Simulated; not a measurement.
# Angle-resolved view of the (211) face of bcc Ba (8-atom slab), part 2 of 4

Aim: the bands that angle-resolved photoemission would see on the (211) face of bcc Ba (8-atom slab), and the vacuum level. Spin–orbit coupling is left out of the bands unless a step names it.

DFT, PBE, plane-wave PAW, default files, scalar-relativistic.

So far. Step 2 (The crystal that the slab is cut from): At the Fermi level the DOS is 1.20 states/eV a cell.

## (4) Bands by layer

This is the main run. States are solved along the surface zone's path and weighed by where they lie along the normal, since photoemission sees the top layers.

The input, input.yaml:

```yaml
crystal:
  lattice:
    - [8.313120037, 0.0, 0.0]
    - [-10.5803345926, 3.7023458657, 0.0]
    - [0.0, 0.0, 30.3258407607]
  atoms:
    - { symbol: Ba, position: [0.1269207663, 0.1269207663, 0.7326960249] }
    - { symbol: Ba, position: [0.6933194955, 0.1933194955, 0.6683091218] }
    - { symbol: Ba, position: [0.4212812492, 0.4212812492, 0.6007798633] }
    - { symbol: Ba, position: [0.0833333332, 0.5833333332, 0.533742654] }
    - { symbol: Ba, position: [0.7500000002, 0.7500000002, 0.466257346] }
    - { symbol: Ba, position: [0.4120520842, 0.9120520842, 0.3992201367] }
    - { symbol: Ba, position: [0.1400138378, 0.1400138378, 0.3316908782] }
    - { symbol: Ba, position: [0.7064125671, 0.2064125671, 0.2673039751] }
kpoints:
  mp_grid: { grid: [14, 14, 1] }
scf:
  occupations: { method: fermi_dirac, width: 0.05 }
  n_extra_bands: 28
hamiltonian:
  xc: pbe
  pseudopotentials: { kind: paw }
output:
  forces: true
  write_potential: true
  volumetric_format: []
  efg: { contact_densities: true }
  dos:
    projected: true
    de: 0.05
    e_range: [-30, 12]
    method: { smearing: { sigma: 0.15, scheme: gaussian } }
  eigenstates:
    kpoints:
      - [0.5, 0.0, 0.0]
      - [0.45833333, 0.0, 0.0]
      - [0.41666667, 0.0, 0.0]
      - [0.375, 0.0, 0.0]
      - [0.33333333, 0.0, 0.0]
      - [0.29166667, 0.0, 0.0]
      # [... 40 more points ...]
      - [0.25, -0.25, 0.0]
      - [0.375, -0.375, 0.0]
    e_range: [-8.0, 4.0]
    unfold:
      supercell_matrix: [[1, 0, 0], [0, 1, 0], [0, 0, 1]]
      layers:
        axis: 3
        edges: [0.135404, 0.365455, 0.401848, 0.598152, 0.634544, 0.864596]
```

On the command line:

```bash
$ dft run input.yaml --threads 4 --pin off --max-ram 12288MiB --backend cpu --events-out ev --progress --plain --runs-dir out
```

Numbers of over 12 decimals in the logs are rounded to 6 here.

What it wrote:

```text
[...]
Crystal: 8 atoms, lattice volume = 933.370 Å³
Basis set: ecut = 420 eV, 18233 PW (Γ), FFT grids on a1+a2, −2a1−a2, a3, exchange–correlation on 60×96×432 points (8 copies of the dense FFT grid, shifted against one another)
Bands: 68, of which v1, the nominal top of the filled ones, is band 40 counted from 1 (39 counted from 0)
Symmetry: 4 space group operations
[...]
k-points: 64 of 196
[...]
SCF iter   1: F=—  HF=-47594.934693 eV  |F-HF|=—  |Δ(HF+E_count)|=         —  Δρ=1.16e-3  dr2=1.71e-1  ethr=1.77e-3  ⟨swp⟩=12.8  Hψ=32981  notcnv=0  defer=180
[...]
SCF iter   7: F=-47594.929446 eV  HF=-47594.929446 eV  |F-HF|=1.55e-9  |Δ(HF+E_count)|=   3.44e-7  Δρ=1.83e-6  dr2=8.35e-8  ethr=1.25e-10  ⟨swp⟩=23.5  Hψ=40567  notcnv=0
SCF 1 converged in 7 iterations: F = -47594.929446 eV  dr2 = 8.35e-8
[...]
SCF converged after 7 iterations
Free energy (F): -47594.929446 eV
[...]
Internal energy: -47594.833923 eV  (E = F + TS)
E sigma→0 (E₀):  -47594.881685 eV
Entropy (-TS):   -0.095523 eV (-11.940 meV/atom)
Fermi energy:    2.153896 eV
[...]
--- Forces (eV/Å), atoms counted from 1 ---
  atom   1  Ba     0.00564196    -0.00921328     0.00082589
  atom   2  Ba    -0.00608652     0.00993924    -0.00362905
  atom   3  Ba    -0.00137401     0.00224374    -0.00860423
  atom   4  Ba     0.00153932    -0.00251370     0.03541043
  atom   5  Ba    -0.00153932     0.00251370    -0.03541043
  atom   6  Ba     0.00137401    -0.00224374     0.00860423
  atom   7  Ba     0.00608652    -0.00993924     0.00362905
  atom   8  Ba    -0.00564196     0.00921328    -0.00082589
  max |Σ_I F_I| component: 1.73e-18 eV/Å
[...]
atom   1  Ba V_zz =    +3.639106   η = 0.9060   by run symmetry: allowed
            electrostatic potential = -9613.427025 V   contact ρ = 2065519.993506 e/Å³
  atom   2  Ba V_zz =    +2.456897   η = 0.1911   by run symmetry: allowed
            electrostatic potential = -9613.970383 V   contact ρ = 2065511.695552 e/Å³
  atom   3  Ba V_zz =    -1.363158   η = 0.4129   by run symmetry: allowed
            electrostatic potential = -9614.116268 V   contact ρ = 2065512.043274 e/Å³
  atom   4  Ba V_zz =    -0.463371   η = 0.8882   by run symmetry: allowed
            electrostatic potential = -9614.075555 V   contact ρ = 2065512.132985 e/Å³
  atom   5  Ba V_zz =    -0.463371   η = 0.8882   by run symmetry: allowed
            electrostatic potential = -9614.075555 V   contact ρ = 2065512.132985 e/Å³
  atom   6  Ba V_zz =    -1.363158   η = 0.4129   by run symmetry: allowed
            electrostatic potential = -9614.116268 V   contact ρ = 2065512.043274 e/Å³
  atom   7  Ba V_zz =    +2.456897   η = 0.1911   by run symmetry: allowed
            electrostatic potential = -9613.970383 V   contact ρ = 2065511.695552 e/Å³
  atom   8  Ba V_zz =    +3.639106   η = 0.9060   by run symmetry: allowed
            electrostatic potential = -9613.427025 V   contact ρ = 2065519.993506 e/Å³
--- Band table (eV; the first three rows and the last of 64) ---
  k-point 0: bands = [... 36 lower, 1.4147, 1.6200, 1.8651, 1.9966, 2.4603, 2.6005, 2.6345, 2.6917, ... 24 higher]
  k-point 1: bands = [... 36 lower, 1.4627, 1.6714, 1.8936, 2.0351, 2.4094, 2.5603, 2.6514, 2.6648, ... 24 higher]
  k-point 2: bands = [... 36 lower, 1.5881, 1.7978, 1.9566, 2.0957, 2.3824, 2.4538, 2.6167, 2.6666, ... 24 higher]
  k-point 63: bands = [... 36 lower, 1.0839, 1.0839, 1.2528, 1.2528, 2.3476, 2.3476, 2.8550, 2.8550, ... 24 higher]
```

Elapsed: 2.4 min, on 4 threads of Arm Neoverse V1, shared host; peak memory 3.8 GiB.

This step gave:

```yaml
free_energy: -47594.9294 eV
energy_at_zero_smearing: -47594.8817 eV
smearing_term_ts: 0.09552 eV
share_of_occupied_states_in_no_projected_shell: 0.0596 of the occupied states in the window
dos_at_the_fermi_level: 11.93 states/eV/cell
work_function_upper_face: 2.354 eV
work_function_lower_face: 2.354 eV
```

A(k,E), total over k along the path and E. Zero: Fermi level.

Ten even steps from '_' (0.0 eV⁻¹) to '@' (16.0 eV⁻¹), each cell a mean:
```
==========++++====++====----==++++==========--====++========
::----================--====::--====----================--::
::::--==++++++++++++++====++==++++==::::--======++++++++++==
++++**##%%%%##**##******####@@%%**++++++****############%%@@
**********++**************++==++**####**++++************++==
**++++==::::------==++++++++::::--++++++++++++==------::::::
++====--------::::----====--..::--::--==++++==------::::::..
::::::----::::::......::::::----....::::::::::::::::::::::--
____....................__..--::......________............--
__________..........________........____________............
____________......__________________________________......__
____________________________________________________________
____________________________________________________________
____________________________________________________________
____________________________________________________________
____________________________________________________________
____________________________________________________________
____________________________________________________________
____________________________________________________________
____________________________________________________________
____________________________________________________________
____________________________________________________________
```
Columns: k along the path (Å⁻¹) from 0 to 4.40 (not evenly spaced); rows upwards: E (eV) from -7.7 to 2.55.

A(k,E), top over k along the path and E. Zero: Fermi level.

Values in eV⁻¹, 12 rows by 16 columns, each cell a mean:
```
2.07 2.02 1.97 2.06 2.07 2.10 2.13 2.06 2.11 2.26 2.19 2.29 1.93 2.08 2.01 1.94
1.53 2.36 2.76 2.61 2.56 2.46 2.56 2.75 2.67 1.86 1.63 2.34 2.58 2.67 2.55 2.63
2.71 2.86 2.69 2.48 2.54 2.88 2.67 2.37 2.60 3.08 2.74 2.62 2.91 2.62 2.47 2.41
2.14 1.72 1.43 1.25 1.25 1.43 1.83 1.20 1.23 1.42 2.00 1.95 1.65 1.35 1.22 0.92
0.41 0.58 0.86 0.67 0.62 0.70 0.44 1.10 0.89 0.72 0.47 0.37 0.60 0.72 0.63 1.21
0.10 0.11 0.23 0.58 0.58 0.28 0.10 0.26 0.41 0.23 0.10 0.09 0.12 0.43 0.60 0.48
0.05 0.05 0.06 0.15 0.15 0.07 0.05 0.07 0.08 0.06 0.05 0.05 0.05 0.09 0.18 0.09
0.03 0.03 0.03 0.04 0.04 0.03 0.03 0.04 0.04 0.03 0.03 0.03 0.03 0.04 0.05 0.04
0.02 0.02 0.02 0.03 0.03 0.02 0.02 0.02 0.02 0.02 0.02 0.02 0.02 0.02 0.03 0.03
0.02 0.02 0.02 0.02 0.02 0.02 0.02 0.02 0.02 0.02 0.02 0.02 0.02 0.02 0.02 0.02
0.01 0.01 0.01 0.01 0.01 0.01 0.01 0.01 0.01 0.01 0.01 0.01 0.01 0.01 0.01 0.01
0.01 0.01 0.01 0.01 0.01 0.01 0.01 0.01 0.01 0.01 0.01 0.01 0.01 0.01 0.01 0.01
```
Columns: k along the path (Å⁻¹) from 0 to 4.40 (not evenly spaced); rows upwards: E (eV) from -7.7 to 2.55.

A(k,E), middle over k along the path and E. Zero: Fermi level.

Ten even steps from '0' (0.01 eV⁻¹) to '9' (5.50 eV⁻¹), each cell a mean:
```
123334323433322343323323343222
122333334332321233212333433321
223344444543344454222333554444
566677666556679865566666666689
656665566666653466665666656644
445422223345551135544454322211
654333222334431233356543332221
222332222112223321122233222223
001111111111013111110001111112
000001110110001111000000111111
000000111100000000000000011110
000000000000000000000000000000
000000000000000000000000000000
000000000000000000000000000000
000000000000000000000000000000
000000000000000000000000000000
000000000000000000000000000000
000000000000000000000000000000
000000000000000000000000000000
000000000000000000000000000000
000000000000000000000000000000
000000000000000000000000000000
```
Columns: k along the path (Å⁻¹) from 0 to 4.40 (not evenly spaced); rows upwards: E (eV) from -7.7 to 2.55.

Peaks of A(k,E) at the labelled points: for each region the eleven nearest the zero at most, each over 6 % of that point's highest, and the highest may be left out; weight and spread sum the levels within three half widths or 0.3 eV, so near peaks share levels. Peaks of the spectral function, the first 40 of 68 rows:

```
point  weight on  E (eV)  A (1/eV)  weight near the peak  rms spread of levels (eV)
(½,0)      total   -0.26     11.04                    13                      0.326
(½,0)      total    0.34     10.69                    14                      0.367
(½,0)      total    0.74     9.516                    12                      0.297
(½,0)      total    2.26      7.18                     7                      0.279
(½,0)        top   -0.12     3.093                 4.164                      0.329
(½,0)        top     0.3      3.47                 4.257                      0.351
(½,0)        top     0.8     2.177                 3.294                      0.365
(½,0)        top    2.26     2.741                 2.648                      0.261
(½,0)     middle    -0.4     4.137                 4.048                      0.268
(½,0)     middle    0.72     3.794                 4.115                      0.273
    Γ      total   -2.58     2.255                     2                      0.182
    Γ      total   -2.26     2.416                     3                      0.377
    Γ      total    -1.7     2.365                     2                      0.277
    Γ      total   -0.22     4.983                     5                      0.356
    Γ      total    0.62     12.53                    13                      0.241
    Γ      total    1.68     8.216                     9                      0.337
    Γ      total    2.36     8.252                    10                      0.358
    Γ        top   -2.26     0.766                 0.847                       0.35
    Γ        top    -1.7     0.723                 0.682                      0.276
    Γ        top   -0.22     1.423                  1.44                      0.349
    Γ        top    0.66     3.245                 3.756                      0.284
    Γ        top    1.72     2.256                 2.382                      0.297
    Γ        top    2.38     2.535                 2.554                      0.321
    Γ     middle    -2.6      0.96                 0.642                      0.144
    Γ     middle    -1.7     0.788                 0.473                      0.243
    Γ     middle   -0.72     1.478                 1.652                      0.323
    Γ     middle   -0.18     1.551                 1.583                       0.37
    Γ     middle     0.6     4.203                 4.361                      0.238
    Γ     middle    1.64     2.599                 2.404                      0.274
(0,½)      total   -0.16     9.925                    10                      0.256
(0,½)      total    0.18     9.443                    12                      0.361
(0,½)      total    1.06     11.93                    12                       0.25
(0,½)      total    1.84     9.616                     8                      0.223
(0,½)        top   -0.18     2.625                 3.016                      0.321
(0,½)        top    0.18     2.333                 2.853                       0.35
(0,½)        top     1.1     3.528                 3.287                      0.245
(0,½)        top    1.84     3.363                 2.818                      0.211
(0,½)     middle   -0.74     2.301                 2.801                      0.279
(0,½)     middle   -0.16     3.503                 3.285                      0.222
(0,½)     middle    0.16     3.539                 4.801                       0.37
```

The DOS has structure finer than the step of the table below, so its rows give means over 1 eV, whole bins alone (the curve runs from -30.0 to 2.33 eV). Peaks (eV: height): total -28.9: 36.0, -14.7: 36.4, -14.0: 73.1, 0.8: 33.2; Ba 5d* 0.8: 32.0; Ba 6s -0.7: 7.97; Ba 6p -0.9: 0.172; Ba 5p -14.7: 36.2, -14.0: 72.7.

* holds the states left over by the projection beside any projected weight of its own. Table of DOS by E, zero at the Fermi level; means over each step; values in states/eV/cell:

```
E (eV)   total  Ba 5d*    Ba 6s   Ba 6p   Ba 5p   Ba 5s
   -29    14.4       0    0.169       0  9.2e-4    14.2
   -28  0.0794       0  0.00109       0       0  0.0783
   -27       0       0        0       0       0       0
   -26       0       0        0       0       0       0
   -25       0       0        0       0       0       0
   -24       0       0        0       0       0       0
   -23       0       0        0       0       0       0
   -22       0       0        0       0       0       0
   -21       0       0        0       0       0       0
   -20       0       0        0       0       0       0
   -19       0       0        0       0       0       0
   -18       0       0        0       0       0       0
   -17       0       0        0       0       0       0
   -16       0       0        0       0       0       0
   -15   10.00       0   0.0516       0    9.94       0
   -14    38.0       0    0.229       0    37.7       0
   -13  0.0272       0   3.8e-5       0  0.0271       0
   -12       0       0        0       0       0       0
   -11       0       0        0       0       0       0
   -10       0       0        0       0       0       0
    -9       0       0        0       0       0       0
    -8       0       0        0       0       0       0
    -7       0       0        0       0       0       0
    -6       0       0        0       0       0       0
    -5       0       0        0       0       0       0
    -4       0       0        0       0       0       0
    -3   0.110  4.3e-4    0.109  8.9e-4       0       0
    -2    1.99  0.0338     1.91  0.0475       0       0
    -1    7.12    1.19     5.79   0.140       0       0
     0    14.9    10.9     3.96  0.0538       0       0
     1    23.9    23.1    0.763  0.0206       0       0
```

Sums over each group's atoms; a table of it gives point samples, which can step over narrow peaks. Table of DOS of the group by E, zero at the Fermi level; 7 of 20 lines; values in states/eV:

```
E (eV)  other layers: Ba 6s  middle: Ba 6s  layer 1: Ba 6s  layer 2: Ba 6s  layer 3: Ba 6s  other layers: Ba 6p  middle: Ba 6p
   -16                    0              0               0               0               0                    0              0
   -14                0.120          0.134          0.0248          0.0374          0.0575                    0              0
   -12                    0              0               0               0               0                    0              0
   -10                    0              0               0               0               0                    0              0
    -8                    0              0               0               0               0                    0              0
    -6                    0              0               0               0               0                    0              0
    -4                    0              0               0               0               0                    0              0
    -2                0.729          0.384           0.206           0.268           0.255               0.0145         0.0144
     0                 1.38          0.826           0.584           0.355           0.447               0.0152        0.00893
     2                0.282          0.102           0.147          0.0577          0.0778              0.00253        0.00165
```

Simulated valence spectra by photon energy, shown to 13 eV, since a deeper line would dwarf them at some energies; the 100 % can be that line's tail at the edge; this run's widths, added to any smearing of the DOS itself: Gaussian 0.15 eV, Lorentzian 0.2 eV plus 0.03 an eV of depth. The intensity by binding energy, zero at the Fermi level; values in % of the maximum within 13 eV:

```
binding energy (eV)  21.2 eV  60 eV  1486.7 eV  5950 eV
               -1.0     1.67   2.30       2.03     1.56
               -0.5     4.93   5.60       4.44     2.94
                0.0     61.1   59.6       42.7     22.2
                0.5     66.6   74.3       57.1     39.0
                1.0     18.7   30.4       26.3     25.1
                1.5     4.94   13.7       12.5     14.2
                2.0     1.86   7.13       7.25     8.64
                2.5    0.859   3.35       3.84     4.46
                3.0    0.462   1.75       2.00     2.06
                3.5    0.310   1.48       1.76     1.76
                4.0    0.226   1.43       1.75     1.75
                4.5    0.173   1.45       1.83     1.83
                5.0    0.136   1.53       1.96     1.96
                5.5    0.110   1.64       2.13     2.14
                6.0   0.0914   1.80       2.34     2.36
                6.5   0.0769   1.99       2.62     2.63
                7.0   0.0656   2.23       2.95     2.96
                7.5   0.0566   2.54       3.37     3.38
                8.0   0.0493   2.92       3.90     3.91
                8.5   0.0434   3.41       4.58     4.58
                9.0   0.0385   4.04       5.46     5.46
                9.5   0.0344   4.89       6.65     6.64
               10.0   0.0309   6.04       8.29     8.27
               10.5   0.0279   7.68       10.6     10.6
               11.0   0.0253   10.1       14.2     14.2
               11.5        -   14.0       20.0     19.9
               12.0        -   20.6       30.4     30.3
               12.5        -   33.8       52.0     51.9
```

Maxima picked by a test of local sharpness, so broad peaks and shoulders can be missing; peaks within 0.45 eV of a curve's cut are left out. Valence peaks, by row:

```
photon energy (eV)  binding energy (eV)  height (% of the maximum within 13 eV)  main shell  its share (%)
              21.2                  0.2                                     100      Ba 5d*           99.2
                60                 29.3                                     103       Ba 5s          99.32
                60                14.55                                   697.5       Ba 5p          99.92
                60                 0.25                                     100      Ba 5d*          83.79
              1487                 28.9                                     240       Ba 5s          99.61
              1487                14.05                                   925.5       Ba 5p           99.9
              1487                 0.25                                   72.75      Ba 5d*          76.69
              5950                 28.9                                   335.6       Ba 5s           99.7
              5950                14.05                                   925.3       Ba 5p          99.86
              5950                  0.3                                   41.59       Ba 6s          56.16
```

The planar mean, electrostatic potential oscillates, so the rows of the table below give means over windows of 1.97 Å about each position, cut where the curve ends. Its maxima inside the range that stand out by 2 % of the span (Å: eV): 9.1: -2.37, 11.1: -1.60, 13.1: -1.77, 15.2: -1.68, 17.3: -1.77, 19.2: -1.60, 21.2: -2.37. Its minima: 8.1: -4.30, 10.0: -3.93, 12.1: -3.94, 14.2: -3.96, 16.1: -3.96, 18.3: -3.94, 20.4: -3.93, 22.2: -4.30.

From the Fermi level. Planar mean, electrostatic potential against z; means over each step:

z (Å), planar mean, electrostatic potential (eV) and a bar from the least value:
```
     0.98       2.35 ##############################
     2.96       2.35 ##############################
     4.93       2.25 #############################
     6.90      -0.08 #################
     8.87      -3.39 
    10.84      -2.84 ###
    12.80      -2.93 ##
    14.78      -2.92 ##
    16.75      -2.95 ##
    18.71      -2.88 ###
    20.69      -3.21 #
    22.66      -2.33 ######
    24.62       1.99 ############################
    26.60       2.34 ##############################
    28.57       2.35 ##############################
```

[end of part 2 of 4]

[Logs are printed without paths, hosts, clocks, repeated set-up lines and the standing remarks that a program may print on its own settings, such as how far it seeks lower states.]

[Hosts, paths, dates, database ids (printed as entryN), source tags and the programs' standing remarks are cut or masked in the printed files.]

[Maps of the electrostatic potential energy from the program leave out the sawtooth potential of an applied field or a dipole correction, so their vacuum need not be flat; work functions include it.]
